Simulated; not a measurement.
# SiO2 (P3_121): Ni_Si, q = −1, part 2 of 2

One charge state (−1) of a substitutional impurity in SiO2 (P3_121), run in a cell of 72 host atoms with 1 Si taken out and 1 Ni put in.

Plane-wave PAW DFT, r2SCAN; relaxation and single points of a defect supercell at fixed charge in a uniform background.

So far: Set-up; Geometry, r2SCAN.

### Step 3. Single point on the relaxed structure

Level of this step: plane-wave PAW DFT, r2SCAN; single point of a charged defect supercell on the structure relaxed with r2SCAN; PAW set soft_1.

Defect states can disperse in a cell of this size, so the energy is taken again at a 2×2×2 shifted mesh, on the relaxed structure. This run also reports how far each state near the gap is spread, and the spin density at the nuclei.

The sampling is now a 2×2×2 shifted mesh.

qm1_M3.point/input.yaml

```yaml
crystal:
  checkpoint: "../qm1_M3.relax.run"
  host: checkpoint
total_charge: -1
basis:
  ecutwfc: 500
  xc_grid: 2
hamiltonian:
  xc: r2scan
  pseudopotentials: { kind: paw, paw: { folder: soft_1 } }
kpoints:
  mp_grid: { grid: [2, 2, 2], shift: [0.5, 0.5, 0.5] }
magnetization:
  spin_polarized: true
  initial_magnetization: 3
  spin_locking: { lock_magnetization: hard }
scf:
  occupations: { method: fermi_dirac, width: 0.01 }
  max_iter: 80
output:
  forces: true
  eigenvalues: true
  charged_corrections:
    epsilon: [2.49, 2.49, 2.52]
    static_epsilon: [4.64, 4.64, 4.86]
    defect_position: [0.265514, 0.265514, 0.5]
  eigenstates: { localisation: true }
  populations: true
  efg: {}
checkpoint:
  read: "../qm1_M3.relax.run"
  write: "../qm1_M3.point.run"
  compress: false
  write_wavefunctions: false
  write_every: 100000
```

On the command line:

```
> dft run input.yaml --threads 4 --pin off --max-ram 15073MiB --backend cpu --events-out ev --progress --plain --runs-dir out
```

Numbers of over 12 decimals in the logs are rounded to 6 here.

Output:

```text
[...]
crystal.checkpoint: the structure is that of <dir>, a `relax` run, at its step 7: its result, under r2scan at a charge of -1 e; 72 atoms read, 1 with a starting moment; crystal.structure_sha256 for this input is
[...]
Crystal: 72 atoms, lattice volume = 908.797 Å³
Basis set: ecut = 500 eV, 23025 PW (Γ), exchange–correlation on 144×144×160 points (8 copies of the dense FFT grid, shifted against one another)
Bands: 273, of which v1, the nominal top of the filled ones, is band 200 counted from 1 (199 counted from 0)
Symmetry: 1 space group operations
[...]
k-points: 4 of 8 (time reversal used)
[...]
Stability of the state it starts from, as read at its close in the collinear treatment: not read, because the mixer in use, unlike msr1, does not test its closes by its own steps (another_mixer); its run was given moments
Starting moments: Σ|m| = 3 μB on 1 of 72 sites; this step starts from the density that it was given
[...]
SCF iter   5: F=-47916.152977 eV  HF=-47916.152977 eV  |F-HF|=1.96e-8  |Δ(HF+E_count)|=   4.93e-8  Δρ=1.53e-6 (↑1.51e-6 ↓1.53e-6)  dr2=5.94e-8  dr2_τ=6.44e-10  dr2_m=1.02e-9  M=3.000 μB ∫|m|=3.085 μB  ethr=2.51e-11  ⟨swp⟩=8.2  Hψ=7425  notcnv=0
SCF 1 converged in 5 iterations: F = -47916.152977 eV  dr2 = 5.94e-8
[...]
this state was not tested for a lower state beside it, because the mixer in use, unlike msr1, does not test its closes by its own steps (another_mixer; see scf.mixing.algorithm and scf.lower_state_search)
SCF converged after 5 iterations
Magnetization: 3.0000 μB (201.0000 up, 198.0000 down)
Absolute magnetization: 3.0800 μB (∫|ρ↑−ρ↓|, with the PAW one-centre terms)
[...]
Per-site moments (μB) at R_I (Å): [(5.985248633592431e-6, 0.665655), (0.00288032, 0.655038), (-1.3696325308624589e-5, 0.664589), [... 69 left out ...]
Free energy (F): -47916.152977 eV
[...]
Internal energy: -47916.152977 eV  (E = F + TS)
E sigma→0 (E₀):  -47916.152977 eV
Fermi energy:    4.533943 (↑ 6.126564, ↓ 4.533943) eV
[...]
--- Forces (eV/Å), atoms counted from 1 ---
  atom   1  Si    -0.00380171    -0.00487315    -0.00086748
  atom   2  Si    -0.00486452    -0.00364402    -0.00285640
  [... 1 atom left out ...]
  atom   4  O      0.00686459    -0.00204392     0.00434928
  [... 4 atoms left out ...]
  atom   9  O      0.00403694    -0.00183050     0.00317413
  atom  10  Ni    -0.00260533    -0.00317392     0.00064901
  [... 1 atom left out ...]
  atom  12  Si    -0.00084279    -0.00551979     0.00367817
  [... 1 atom left out ...]
  atom  14  O     -0.00281251     0.00248405    -0.00233783
  [... 1 atom left out ...]
  atom  16  O     -0.00469298     0.00552187    -0.00620545
  [... 13 atoms left out ...]
  atom  30  Si    -0.00212579     0.00001825     0.00235099
  [... 7 atoms left out ...]
  atom  38  Si    -0.00006024    -0.00061581    -0.00062443
  [... 6 atoms left out ...]
  atom  45  O     -0.00132746     0.00049818    -0.00038047
  [... 27 atoms left out ...]
  max |Σ_I F_I| component: 1.61e-3 eV/Å
--- PAW observables at the nuclei: V_zz in 10²¹ V/m², potentials from the cell's mean, atoms counted from 1 ---
  [... 2 lines on atoms farther from the defect left out ...]
  atom   2  Si V_zz =    -2.622538   η = 0.1853   by run symmetry: allowed
            electrostatic potential = -1354.649493 V   contact ρ = 12845.811630 e/Å³   contact ρ_s (e/Å³): all electrons +0.130758, valence +0.129388
  [... 2 lines on atoms farther from the defect left out ...]
  atom   4  O  V_zz =    +6.858429   η = 0.6570   by run symmetry: allowed
[...]
atom   9  O  V_zz =    +7.098635   η = 0.5512   by run symmetry: allowed
[...]
atom  10  Ni V_zz =    +1.115079   η = 0.9537   by run symmetry: allowed
[...]
atom  12  Si V_zz =    -2.621200   η = 0.1854   by run symmetry: allowed
[...]
atom  14  O  V_zz =    +7.098163   η = 0.5515   by run symmetry: allowed
[...]
atom  16  O  V_zz =    +6.858449   η = 0.6575   by run symmetry: allowed
[...]
atom  30  Si V_zz =    -2.538535   η = 0.4198   by run symmetry: allowed
[...]
atom  38  Si V_zz =    -2.535635   η = 0.4198   by run symmetry: allowed
[...]
atom  45  O  V_zz =    +9.046156   η = 0.1860   by run symmetry: allowed
[...]
F Makov-Payne    = n/a  (the rows are of the electrons' constant alone; dft place-levels tells what screens the charge)
[...]
--- Band table (eV; the first three rows and the last of 8) ---
[...]
[... further k-points left out ...]
--- Löwdin populations: 72 sites ---
  site symbol       q [e]    m [muB]
     0     Si      2.2037    -0.0000
     1     Si      2.2454     0.0007
  [... 1 atom left out ...]
     3      O      6.8539     0.2516
  [... 4 atoms left out ...]
     8      O      6.8572     0.2448
     9     Ni     16.4375     1.9308
  [... 1 atom left out ...]
    11     Si      2.2454     0.0007
  [... 1 atom left out ...]
    13      O      6.8572     0.2447
  [... 1 atom left out ...]
    15      O      6.8538     0.2516
  [... 13 atoms left out ...]
    29     Si      2.2467     0.0005
  [... 7 atoms left out ...]
    37     Si      2.2466     0.0005
  [... 6 atoms left out ...]
    44      O      6.7966     0.0003
  [... 27 atoms left out ...]
  spilling = 0.013129 (of n_electrons = 399.000000)
```

Run time: 3.5 min. Hardware: 4 threads of Arm Neoverse V1, shared host; peak memory 6.3 GiB; 14 min of CPU time.

The column dr2 measures how far the density is from self-consistency, as an energy; F and HF (Harris–Foulkes) agree once it is small.

Under r2SCAN at a 2×2×2 shifted mesh the largest force component on this structure is 0.01 eV/Å.

From eigenstates.tsv, first k-point; energies on the run's zero. The participation number counts the atoms that a state is spread over, of 72; bands count from 0.

| spin | band | energy (eV) | occupation | participation | largest share on | share |
| --- | --- | --- | --- | --- | --- | --- |
| down | 192 | 1.984 | 1.00 | 36.1 | O16 | 0.05 |
| down | 193 | 2.297 | 1.00 | 9.6 | O4 | 0.18 |
| down | 194 | 2.388 | 1.00 | 7.1 | O14 | 0.25 |
| down | 195 | 2.717 | 1.00 | 6.1 | O4 | 0.25 |
| down | 196 | 3.339 | 1.00 | 3.6 | Ni10 | 0.48 |
| down | 197 | 3.559 | 1.00 | 4.2 | Ni10 | 0.42 |
| down | 198 | 5.509 | 0.00 | 2.0 | Ni10 | 0.70 |
| down | 199 | 5.624 | 0.00 | 2.0 | Ni10 | 0.69 |
| down | 200 | 5.648 | 0.00 | 2.2 | Ni10 | 0.65 |
| down | 201 | 9.502 | 0.00 | 65.6 | O61 | 0.02 |
| down | 202 | 10.222 | 0.00 | 56.4 | O49 | 0.03 |
| up | 195 | 2.380 | 1.00 | 6.9 | O16 | 0.24 |
| up | 196 | 2.601 | 1.00 | 6.7 | Ni10 | 0.28 |
| up | 197 | 2.798 | 1.00 | 6.7 | Ni10 | 0.25 |
| up | 198 | 2.887 | 1.00 | 6.4 | Ni10 | 0.25 |
| up | 199 | 3.085 | 1.00 | 6.6 | Ni10 | 0.25 |
| up | 200 | 3.196 | 1.00 | 6.1 | Ni10 | 0.27 |
| up | 201 | 9.484 | 0.00 | 66.4 | O61 | 0.02 |
| up | 202 | 10.207 | 0.00 | 56.9 | O18 | 0.03 |
| up | 203 | 10.221 | 0.00 | 57.0 | O54 | 0.03 |
| up | 204 | 10.403 | 0.00 | 65.5 | O67 | 0.02 |
| up | 205 | 10.928 | 0.00 | 62.3 | O15 | 0.03 |

Under r2SCAN at the first k-point of a 2×2×2 shifted mesh, the highest filled state is spin down, spread over 4 of 72 atoms, and the lowest empty one, 1.95 eV above it, is spin down, spread over 2 of 72 atoms.

Löwdin populations of the atoms near the centre, and their excess over far atoms of the same element, which can also hold differences between inequivalent host sites (the log counts sites from 0):

| atom | distance from the centre (Å) | electrons | excess |
| --- | --- | --- | --- |
| Ni10 | 0.08 | 16.437 | - |
| O16 | 1.77 | 6.854 | 0.058 |
| O4 | 1.77 | 6.854 | 0.058 |
| O14 | 1.86 | 6.857 | 0.061 |
| O9 | 1.87 | 6.857 | 0.061 |
| Si2 | 3.04 | 2.245 | 0.040 |
| Si12 | 3.04 | 2.245 | 0.040 |
| Si30 | 3.13 | 2.247 | 0.041 |

The largest moments in the atoms' spheres: Ni10 1.97, O16 0.16, O4 0.16, O9 0.16, O14 0.16, O34 0.01 μB.

Isotropic hyperfine couplings from the contact spin densities (Fermi contact term with core polarisation, no dipolar part), the largest:

| atom | isotope | distance from the centre (Å) | contact spin density (e/Å³) | A (MHz) |
| --- | --- | --- | --- | --- |
| Ni10 | 61Ni | 0.08 | -2.53 | 50.1 |
| O4 | 17O | 1.77 | 0.874 | -26.2 |
| O16 | 17O | 1.77 | 0.874 | -26.2 |
| O9 | 17O | 1.87 | 0.870 | -26.1 |
| O14 | 17O | 1.86 | 0.870 | -26.1 |
| Si2 | 29Si | 3.04 | 0.131 | -5.7 |
| Si12 | 29Si | 3.04 | 0.131 | -5.7 |
| Si38 | 29Si | 3.13 | 0.116 | -5.1 |
| Si30 | 29Si | 3.13 | 0.116 | -5.1 |
| O44 | 17O | 4.24 | 0.0658 | -2.0 |

From the caveats of place-levels on the r2SCAN run of this state at a 2×2×2 shifted mesh, each cut to its opening words:

- charge −1 (3 μB): its alignment with the host at atomic sites is doubtful: the mean over the far sites moves by -0.0527 eV from their farther parts to their nearer, more than [...]
- charge −1 (3 μB): its displacements don't fall off away from the defect: farther atoms stand 0.046 Å off the host's places
- charge −1 (3 μB): flagged: stability check not made

### Step 4. What came out

```
charge                                                                 : −1
total moment                                                           : 3.00 μB, locked in the input
energy gained in the first finished relaxation of this state as set up : 5.50 eV, from the randomly displaced start
largest displacement from the ideal sites                              : 0.32 Å
neighbours of Ni10                                                     : O 1.81, O 1.81, O 1.82, O 1.82, Si 3.08, Si 3.08, Si 3.10, Si 3.10 Å
correction by place-levels, image charge and alignment (r2SCAN)        : 0.33 eV
move of Ni10 off its site                                              : 0.08 Å
highest filled state at the first k-point                              : spin down, spread over 4 of 72 atoms
lowest empty state at the first k-point                                : 1.95 eV above it, spin down, spread over 2 of 72 atoms
largest moment in an atom's sphere                                     : 1.97 μB on Ni10
largest contact hyperfine coupling                                     : 50 MHz (61Ni, Ni10)
```

At charge −1 the cell relaxes by 5.50 eV from its start (a figure that depends in part on that start) in its first finished relaxation; after the last one (r2SCAN) atoms stand up to 0.32 Å from the ideal sites; at the first k-point the highest filled state is spread over 4 of 72 atoms and the lowest empty one lies 1.95 eV above it. place-levels (r2SCAN) holds charge −1 at 3 μB (lowest) and 1 μB (0.71 eV over the lowest), and puts (0/−1) at 1.67 eV and (−1/−2) at 4.72 eV above the valence top, with a gap of 6.60 eV. The energy fell by 5.496 eV from the randomly displaced start; against the sites as typed, O14 ends farthest off, by 0.32 Å, once the mean shift is taken out. Against a neutral run at the same places, place-levels reads the difference in charge as narrow (1.32 Å where it is widest against the cell, wide from 1.48 Å); the carrier so read can be that of either run. Keep in mind: r2SCAN makes the gap too small and tends to spread out bound carriers.

[Logs are printed without paths, hosts, clocks, repeated set-up lines and the standing remarks that a program may print on its own settings, such as how far it seeks lower states.]

[Hosts, paths, dates, database ids (printed as entryN), source tags and the programs' standing remarks are cut or masked in the printed files.]

[A defect's name tells the site on which it was built; relaxed atoms can leave that site.]

[For some hosts the program warned that the k-mesh of the response run may be too coarse for force constants and the static dielectric constant; such warnings are not shown here.]
